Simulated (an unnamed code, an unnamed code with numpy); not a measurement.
## ZnSe (Stilleite): pressure against V/V0, fitted and tested on a withheld row

System: ZnSe (Stilleite), 1 Zn and 1 Se in the cell, space group F-43m. Cell as run: a = 4.007, b = 4.007, c = 4.007 Å, angles 60.0, 60.0, 60.0°, 2 atoms. From the study “ZnSe (Stilleite): band edges against volume”.

Method: DFT r2SCAN, spin-orbit coupling, plane waves, PAW; PAW set soft_1 (unnamed code). Settings shared by all rows: cutoff 500 eV, 6×6×6 k-mesh. A parabola through the 5 volumes nearest rest with the conduction minimum at Γ gives dE_g/dlnV = -4.27 eV at V/V0 = 1, and the pressures give a bulk modulus of 65 GPa there, so the gap moves by 65 meV/GPa. Semilocal functionals usually give gaps that are too small, and light masses that are too light along with them.

Symmetry fixes shape and sites; hole masses are thermal values and scatter by a few per cent.

Results; the value marked ? is withheld:

| V/V0 | pressure (GPa) |
| --- | --- |
| 0.88 | 11.01 |
| 0.91 | 7.54 |
| 0.94 | 4.61 |
| 0.96 | ? |
| 0.98 | 1.37 |
| 1 | -0.01 |
| 1.02 | -1.24 |
| 1.04 | -2.35 |
| 1.06 | -3.35 |

Q: Fit the rows given and predict the pressure at V/V0 = 0.96.

**Law.** The bulk modulus is B = −dP/d ln V, and it changes with volume, so the pressure is fitted as a parabola in u = ln(V/0.98). In symbols, P = c0 + c1 u + c2 u², with pressure in GPa.

**Fit.** Least squares on 8 rows gives c0 = 1.3588, c1 = -72.1067 and c2 = 160.094.

```csv
V/V0,u,computed,fit,computed − fit
0.88,-0.10763,11.01,10.974,0.036
0.91,-0.074108,7.54,7.582,-0.042
0.94,-0.041673,4.61,4.642,-0.032
0.98,0,1.37,1.359,0.011
1,0.020203,-0.01,-0.033,0.023
1.02,0.040005,-1.24,-1.270,0.030
1.04,0.059423,-2.35,-2.361,0.011
1.06,0.078472,-3.35,-3.314,-0.036
```

At V = 0.98, where u = 0, the slope gives B = −dP/d ln V = 72.1 GPa. The fit crosses zero pressure at u = 0.0197, V = 0.9995.

**Prediction.** At V/V0 = 0.96, u = -0.020619, so the law predicts 2.914 GPa. The computed value is 2.90 GPa, 0.014 below the prediction (0.5 % of it). The row lies between fitted rows, so this is an interpolation. The miss is smaller than the rms residual of the fit, 0.030.

Wall times in the study that this comes from, which may hold more runs than are used here (unnamed code, r2SCAN, spin-orbit, ZnSe, 2 atoms, k-mesh 6×6×6, cutoff 500 eV), all on 4 threads of Intel Xeon at 2.50GHz (Skylake/Cascade Lake), shared host:

| run | dense mesh | runs | wall time |
| --- | --- | --- | --- |
| SCF | – | 10 | 12 to 27 s each |
| cell relaxation | – | 2 | 39 to 58 s each |
| SCF, dense-mesh levels and bands, from a saved state | 12×12×12 | 4 | 48 to 51 s each |
| SCF and states at listed k-points, from a saved state | – | 9 | 37 to 51 s each |
| SCF, dense-mesh levels and bands, from a saved state | 14×14×14 | 5 | 47 to 56 s each |

Each time is that of one step. Some steps read the files of earlier runs, which need not all be listed here.

[Launcher and loader lines and one remark on files are left out of these logs.]

[Logs are printed without paths, hosts, clocks, repeated set-up lines and the standing remarks that a program may print on its own settings, such as how far it seeks lower states.]

[Hosts, paths, dates, database ids (printed as entryN), source tags and the programs' standing remarks are cut or masked in the printed files.]
